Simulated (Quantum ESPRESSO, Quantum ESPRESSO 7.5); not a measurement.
## Work-function anisotropy of W

Aim: the work function of the low-index faces of W, their order, and how far the functional matters.

Main program and level: Quantum ESPRESSO 7.5; plane-wave DFT, PBE, PseudoDojo norm-conserving pseudopotentials (geometry by pw.x at PBE, GBRV ultrasoft).

The experiments to compare with:

For W (clean single-crystal faces), “Anisotropic work function of elemental crystals” (2019, arxiv:1902.07811) quotes earlier work: work function of (110) (clean (110) face) 5.25 eV; work function of (100) (clean (100) face, which reconstructs) 4.65 eV; work function of (111) (clean (111) face) 4.47 eV.

## 1. The structure

The cell holds 7 atoms: 7 W. Cell: a = 2.737 Å, b = 2.737 Å, c = 29.407 Å, α = 90.0°, β = 90.0°, γ = 70.5°. It derives from W. Vacuum lies along c.

As a file:

```cif
data_structure
_symmetry_space_group_name_H-M 'P 1'
_symmetry_Int_Tables_number 1
_cell_length_a 2.7366
_cell_length_b 2.7366
_cell_length_c 29.4067
_cell_angle_alpha 90.000
_cell_angle_beta 90.000
_cell_angle_gamma 70.529
_cell_volume 207.64
loop_
_atom_site_label
_atom_site_type_symbol
_atom_site_fract_x
_atom_site_fract_y
_atom_site_fract_z
_atom_site_occupancy
W1 W 0.00000 0.00000 0.27205 1
W2 W 0.50000 0.50000 0.34803 1
W3 W 0.00000 0.00000 0.42402 1
W4 W 0.50000 0.50000 0.50000 1
W5 W 0.00000 0.00000 0.57598 1
W6 W 0.50000 0.50000 0.65197 1
W7 W 0.00000 0.00000 0.72795 1
```

## 2. Relaxing the ions of (110), PBE

The free layers are relaxed; atoms flagged 0 0 0 stay at their bulk places.

File 110.relax.in:

```
&control
  prefix = '110.relax'
  outdir = './out'
  pseudo_dir = './pseudo'
  nstep = 40
  forc_conv_thr = 0.001
  calculation = 'relax'
/
&system
  ibrav = 0
  nat = 7
  ntyp = 1
  ecutwfc = 40
  ecutrho = 200
  occupations = 'smearing'
  smearing = 'mv'
  degauss = 0.02
/
&electrons
  conv_thr = 1e-07
  mixing_beta = 0.4
  electron_maxstep = 120
  mixing_mode = 'local-TF'
/
&ions
/
ATOMIC_SPECIES
  W   183.8400  w_pbe_v1.2.uspp.F.UPF
CELL_PARAMETERS angstrom
  2.23445742854949 -1.58000000000000 0.00000000000000
  2.23445742854949 1.58000000000000 0.00000000000000
  0.00000000000000 0.00000000000000 29.40674457129694
ATOMIC_POSITIONS crystal
  W   0.000000000000 0.000000000000 0.272046434130
  W   0.500000000000 0.500000000000 0.348030956087
  W   0.000000000000 0.000000000000 0.424015478043 0 0 0
  W   0.500000000000 0.500000000000 0.500000000000 0 0 0
  W   0.000000000000 0.000000000000 0.575984521957 0 0 0
  W   0.500000000000 0.500000000000 0.651969043913
  W   0.000000000000 0.000000000000 0.727953565870
K_POINTS automatic
  12 12 1 0 0 0
```

Started as:

```console
> OMP_NUM_THREADS=1 mpirun -n 4 pw.x -nk 4 -in 110.relax.in > 110.relax.out
```

Log:

```text
Program PWSCF v.7.5 starts
[citation notice left out]

     Parallel version (MPI & OpenMP), running on       4 processor cores
     Number of MPI processes:                 4
     Threads/MPI process:                     1

     MPI processes distributed on     1 nodes
[...]
Current dimensions of program PWSCF are:
     Max number of different atomic species (ntypx) = 10
     Max number of k-points (npk) =  40000
     Max angular momentum in pseudopotentials (lmaxx) =  4
     Message from routine setup:
     using ibrav=0 with symmetry is DISCOURAGED, use correct ibrav instead

     K-points division:     npool     =       4
     Subspace diagonalization in iterative solution of the eigenvalue problem:
     a serial algorithm will be used

     G-vector sticks info
     --------------------
     sticks:   dense  smooth     PW     G-vecs:    dense   smooth      PW
     Sum         399     321    103                66941    47839    9019

     Using Slab Decomposition

     bravais-lattice index     =            0
     lattice parameter (alat)  =       5.1715  a.u.
     unit-cell volume          =    1401.2084 (a.u.)^3
     number of atoms/cell      =            7
     number of atomic types    =            1
     number of electrons       =        98.00
     number of Kohn-Sham states=           59
     kinetic-energy cutoff     =      40.0000  Ry
     charge density cutoff     =     200.0000  Ry
     scf convergence threshold =      1.0E-07
     mixing beta               =       0.4000
     number of iterations used =            8  local-TF  mixing
     energy convergence thresh.=      1.0E-04
     force convergence thresh. =      1.0E-03
     Exchange-correlation= SLA  PW   PBE  PBE
                           (   1   4   3   4   0   0   0)
     nstep                     =           40

     celldm(1)=   5.171501  celldm(2)=   0.000000  celldm(3)=   0.000000
     celldm(4)=   0.000000  celldm(5)=   0.000000  celldm(6)=   0.000000

     crystal axes: (cart. coord. in units of alat)
               a(1) = (   0.816497  -0.577350   0.000000 )
               a(2) = (   0.816497   0.577350   0.000000 )
               a(3) = (   0.000000   0.000000  10.745564 )

     reciprocal axes: (cart. coord. in units 2 pi/alat)
               b(1) = (  0.612372 -0.866025  0.000000 )
               b(2) = (  0.612372  0.866025 -0.000000 )
               b(3) = ( -0.000000  0.000000  0.093062 )

     PseudoPot. # 1 for W  read from file:
     ./pseudo/w_pbe_v1.2.uspp.F.UPF
     Pseudo is Ultrasoft + core correction, Zval = 14.0
     Generated by new atomic code, or converted to UPF format
     Using radial grid of  923 points,  8 beta functions with:
                l(1) =   0
                l(2) =   0
                l(3) =   0
                l(4) =   1
                l(5) =   1
                l(6) =   2
                l(7) =   2
                l(8) =   3
     Q(r) pseudized with  6 coefficients,  rinner =    1.350   1.350   1.350
                                                       1.350   1.350   1.350
                                                       1.350

     atomic species   valence    mass     pseudopotential
     W                14.00   183.84000     W ( 1.00)

      8 Sym. Ops., with inversion, found

   Cartesian axes

     site n.     atom                  positions (alat units)
         1        W      tau(   1) = (   0.0000000   0.0000000   2.9232925  )
         2        W      tau(   2) = (   0.8164966   0.0000000   3.7397891  )
         3        W      tau(   3) = (   0.0000000   0.0000000   4.5562857  )
         4        W      tau(   4) = (   0.8164966   0.0000000   5.3727822  )
         5        W      tau(   5) = (   0.0000000   0.0000000   6.1892788  )
         6        W      tau(   6) = (   0.8164966   0.0000000   7.0057754  )
         7        W      tau(   7) = (   0.0000000   0.0000000   7.8222720  )

     number of k points=    43  Marzari-Vanderbilt smearing, width (Ry)=  0.0200
                       cart. coord. in units 2pi/alat
        k(    1) = (   0.0000000   0.0000000   0.0000000), wk =   0.0138889
        k(    2) = (   0.0510310   0.0721688   0.0000000), wk =   0.0555556
        k(    3) = (   0.1020621   0.1443376   0.0000000), wk =   0.0555556
        k(    4) = (   0.1530931   0.2165064   0.0000000), wk =   0.0555556
        k(    5) = (   0.2041241   0.2886751   0.0000000), wk =   0.0555556
        k(    6) = (   0.2551552   0.3608439   0.0000000), wk =   0.0555556
        k(    7) = (  -0.3061862  -0.4330127   0.0000000), wk =   0.0277778
        k(    8) = (   0.1020621  -0.0000000   0.0000000), wk =   0.0277778
        k(    9) = (   0.1530931   0.0721688   0.0000000), wk =   0.0555556
        k(   10) = (   0.2041241   0.1443376   0.0000000), wk =   0.0555556
[...]
k(   43) = (  -0.6123724   0.0000000   0.0000000), wk =   0.0138889

     Dense  grid:    66941 G-vectors     FFT dimensions: (  24,  24, 256)

     Smooth grid:    47839 G-vectors     FFT dimensions: (  24,  24, 225)

     Estimated max dynamical RAM per process >     223.77 MB

     Estimated total dynamical RAM >     846.07 MB

     Initial potential from superposition of free atoms

     starting charge      97.2976, renormalised to      98.0000

     negative rho (up, down):  4.476E-01 0.000E+00
     Starting wfcs are   91 randomized atomic wfcs

     total cpu time spent up to now is        4.1 secs

     per-process dynamical memory:   116.8 Mb

     Self-consistent Calculation

     iteration #  1     ecut=    40.00 Ry     beta= 0.40
     Davidson diagonalization with overlap
     ethr =  1.00E-02,  avg # of iterations =  2.0

     negative rho (up, down):  4.465E-01 0.000E+00

     total cpu time spent up to now is       11.5 secs

     total energy              =   -1113.83113432 Ry
     estimated scf accuracy    <       1.63331703 Ry

     iteration #  2     ecut=    40.00 Ry     beta= 0.40
[...]
negative rho (up, down):  4.489E-01 0.000E+00

[...]
total energy              =   -1113.71139108 Ry
     estimated scf accuracy    <       0.69315518 Ry

     iteration #  3     ecut=    40.00 Ry     beta= 0.40
[...]
negative rho (up, down):  4.569E-01 0.000E+00

[...]
total energy              =   -1113.74708398 Ry
     estimated scf accuracy    <       0.02250410 Ry

     iteration #  4     ecut=    40.00 Ry     beta= 0.40
[...]
negative rho (up, down):  4.666E-01 0.000E+00

[...]
-28.8807 -28.8242 -28.7434 -28.6179 -28.5107 -28.4403 -28.3622 -28.2783
   -28.2757 -28.2148 -28.1084 -28.0429 -28.0165 -27.9947 -27.9668 -27.9416
   -27.8699 -27.8575 -27.7709 -27.7706   2.3846   2.7752   3.4199   4.1869
     4.8944   5.2902   5.3075   6.7136   6.7680   6.9363   7.1182   7.3224
     7.5342   7.6219   7.7541   7.8314   7.8875   8.0696   8.0740   8.4232
     8.4337  10.6078  10.6121  11.2841  11.2991  11.4821  11.5085  11.5973
    11.7643  12.0102  12.0474

          k = 0.2041 0.2887 0.0000 (  6014 PWs)   bands (ev):

   -64.2092 -64.2082 -64.1765 -64.1383 -64.1240 -64.0983 -64.0982 -28.9599
   -28.9553 -28.8804 -28.8622 -28.7443 -28.7178 -28.5994 -28.5032 -28.4295
   -28.3575 -28.2611 -28.1800 -28.1262 -28.0979 -28.0035 -27.9809 -27.9290
   -27.8740 -27.8634 -27.7799 -27.7766   3.4167   3.4940   3.7829   4.2507
     4.8300   5.3552   5.5515   6.6535   6.6742   6.8182   6.9306   7.1092
     7.1965   7.4855   7.5334   7.9086   7.9554   8.4018   8.4161   9.0044
     9.0267  11.3151  11.5307  11.5609  11.7223  11.9154  11.9154  12.0004
    12.2572  12.6246  12.7151

          k = 0.2552 0.3608 0.0000 (  6012 PWs)   bands (ev):

   -64.1905 -64.1904 -64.1562 -64.1286 -64.1229 -64.0882 -64.0882 -29.0853
   -29.0638 -29.0175 -28.9704 -28.8979 -28.7663 -28.7303 -28.4986 -28.4161
   -28.3500 -28.2834 -28.2329 -28.2159 -28.2108 -27.9951 -27.9658 -27.9262
   -27.8799 -27.8686 -27.7826 -27.7819   3.7736   3.7802   4.1599   4.1814
     4.6852   5.1850   5.4455   6.4540   6.4807   6.5926   6.7130   6.8919
     6.9465   7.0648   7.7315   8.2233   8.3756   9.1415   9.3379  10.1099
    10.2549  11.5171  11.7486  11.8896  11.9661  12.0062  12.2552  12.3105
    12.4212  12.4506  12.9961

[...]
the Fermi energy is     9.8996 ev

!    total energy              =   -1113.74830945 Ry
     estimated scf accuracy    <       0.00000004 Ry
     smearing contrib. (-TS)   =       0.00063357 Ry
     internal energy E=F+TS    =   -1113.74894302 Ry

     The total energy is F=E-TS. E is the sum of the following terms:
     one-electron contribution =   -9946.91204698 Ry
     hartree contribution      =    4987.23883550 Ry
     xc contribution           =    -288.54690561 Ry
     ewald contribution        =    4134.47117406 Ry

     convergence has been achieved in  15 iterations

     negative rho (up, down):  4.648E-01 0.000E+00

     Forces acting on atoms (cartesian axes, Ry/au):

     atom    1 type  1   force =     0.00000000    0.00000000    0.01327862
     atom    2 type  1   force =     0.00000000    0.00000000   -0.02502576
     atom    3 type  1   force =     0.00000000    0.00000000   -0.00006139
     atom    4 type  1   force =     0.00000000    0.00000000    0.00000000
     atom    5 type  1   force =     0.00000000    0.00000000    0.00006139
     atom    6 type  1   force =     0.00000000    0.00000000    0.02502576
     atom    7 type  1   force =     0.00000000    0.00000000   -0.01327862

     Total force =     0.040065     Total SCF correction =     0.000806

     BFGS Geometry Optimization
     Energy error            =      1.6E-03 Ry
     Gradient error          =      2.5E-02 Ry/Bohr

     number of scf cycles    =   1
     number of bfgs steps    =   0

     energy             new  =   -1113.7483094477 Ry

     new trust radius        =       0.0250257587 bohr
     new conv_thr            =       0.0000001000 Ry

ATOMIC_POSITIONS (crystal)
W                0.0000000000        0.0000000000        0.2722853843
W                0.5000000000        0.5000000000        0.3475806151
W                0.0000000000        0.0000000000        0.4240154780    0   0   0
W                0.5000000000        0.5000000000        0.5000000000    0   0   0
W                0.0000000000        0.0000000000        0.5759845220    0   0   0
W                0.5000000000        0.5000000000        0.6524193849
W                0.0000000000        0.0000000000        0.7277146157

[...]
NEW-OLD atomic charge density approx. for the potential

     negative rho (up, down):  4.672E-01 0.000E+00

     total cpu time spent up to now is      117.8 secs

     per-process dynamical memory:   141.2 Mb

     Self-consistent Calculation

     iteration #  1     ecut=    40.00 Ry     beta= 0.40
     Davidson diagonalization with overlap
     ethr =  1.00E-06,  avg # of iterations =  6.3

     negative rho (up, down):  4.672E-01 0.000E+00

     total cpu time spent up to now is      132.0 secs

     total energy              =   -1113.74959284 Ry
     estimated scf accuracy    <       0.00299446 Ry

[...]
iteration #  9     ecut=    40.00 Ry     beta= 0.40
[...]
negative rho (up, down):  4.673E-01 0.000E+00

[...]
End of self-consistent calculation

[...]
the Fermi energy is     9.9096 ev

!    total energy              =   -1113.74955766 Ry
     estimated scf accuracy    <       0.00000003 Ry
     smearing contrib. (-TS)   =       0.00062010 Ry
     internal energy E=F+TS    =   -1113.75017776 Ry

     The total energy is F=E-TS. E is the sum of the following terms:
     one-electron contribution =   -9943.21461318 Ry
     hartree contribution      =    4985.43883445 Ry
     xc contribution           =    -288.55867167 Ry
     ewald contribution        =    4132.58427264 Ry

     convergence has been achieved in   9 iterations

     negative rho (up, down):  4.673E-01 0.000E+00

     Forces acting on atoms (cartesian axes, Ry/au):

     atom    1 type  1   force =     0.00000000    0.00000000    0.00673314
     atom    2 type  1   force =     0.00000000    0.00000000   -0.01427549
     atom    3 type  1   force =     0.00000000    0.00000000   -0.00443228
     atom    4 type  1   force =     0.00000000    0.00000000    0.00000000
     atom    5 type  1   force =     0.00000000    0.00000000    0.00443228
     atom    6 type  1   force =     0.00000000    0.00000000    0.01427549
     atom    7 type  1   force =     0.00000000    0.00000000   -0.00673314

     Total force =     0.022322     Total SCF correction =     0.000931
     Energy error            =      1.2E-03 Ry
     Gradient error          =      1.4E-02 Ry/Bohr

     number of scf cycles    =   2
     number of bfgs steps    =   1

     energy             old  =   -1113.7483094477 Ry
     energy             new  =   -1113.7495576603 Ry

     CASE: energy            _new < energy            _old

     new trust radius        =       0.0275283346 bohr
     new conv_thr            =       0.0000000125 Ry

ATOMIC_POSITIONS (crystal)
W                0.0000000000        0.0000000000        0.2725191106
W                0.5000000000        0.5000000000        0.3470852401
W                0.0000000000        0.0000000000        0.4240154780    0   0   0
W                0.5000000000        0.5000000000        0.5000000000    0   0   0
W                0.0000000000        0.0000000000        0.5759845220    0   0   0
W                0.5000000000        0.5000000000        0.6529147599
W                0.0000000000        0.0000000000        0.7274808894

[...]
NEW-OLD atomic charge density approx. for the potential

     negative rho (up, down):  4.672E-01 0.000E+00

     total cpu time spent up to now is      191.3 secs

     per-process dynamical memory:   141.2 Mb

     Self-consistent Calculation

     iteration #  1     ecut=    40.00 Ry     beta= 0.40
     Davidson diagonalization with overlap
     ethr =  1.00E-06,  avg # of iterations =  6.5

     negative rho (up, down):  4.672E-01 0.000E+00

     total cpu time spent up to now is      205.6 secs

     total energy              =   -1113.75013402 Ry
     estimated scf accuracy    <       0.00307530 Ry

[...]
iteration # 10     ecut=    40.00 Ry     beta= 0.40
[...]
negative rho (up, down):  4.673E-01 0.000E+00

[...]
End of self-consistent calculation

[...]
7.4
[key lines of the parts left out:]
total energy              =   -1113.75012203 Ry
```

Run time: 10 min. Hardware: 4 MPI ranks of Arm Neoverse V2, shared host; peak memory 1 GiB.

The steps of the relaxation:

```tsv
step	energy less that of the first step (eV)	largest force (eV/Å)
1	0.0000	0.6434
2	-0.0170	0.3670
3	-0.0243	0.0601
4	-0.0245	0.0366
5	-0.0246	0.0394
6	-0.0247	0.0362
7	-0.0248	0.0278
8	-0.0249	0.0127
```

The atoms that moved most (Å):

```tsv
atom	dx	dy	dz	length
W2	0.000	0.000	-0.036	0.036
W6	0.000	0.000	0.036	0.036
W7	0.000	0.000	-0.007	0.007
W1	0.000	0.000	0.007	0.007
```

The relaxation lowers the energy by 4 meV an atom. On the free atoms the largest force ends at 0.013 eV/Å.

This step gave:

* free energy: -15153.3426 eV
* Fermi energy: 9.923 eV

(Part 1 of 6 ends here.)

[Logs are printed without paths, hosts, clocks, repeated set-up lines and the standing remarks that a program may print on its own settings, such as how far it seeks lower states.]

[Hosts, paths, dates, database ids (printed as entryN), source tags and the programs' standing remarks are cut or masked in the printed files.]

[Maps of the electrostatic potential energy from the unnamed code leave out the sawtooth potential of an applied field or a dipole correction, so their vacuum need not be flat; planar profiles and work functions include it.]
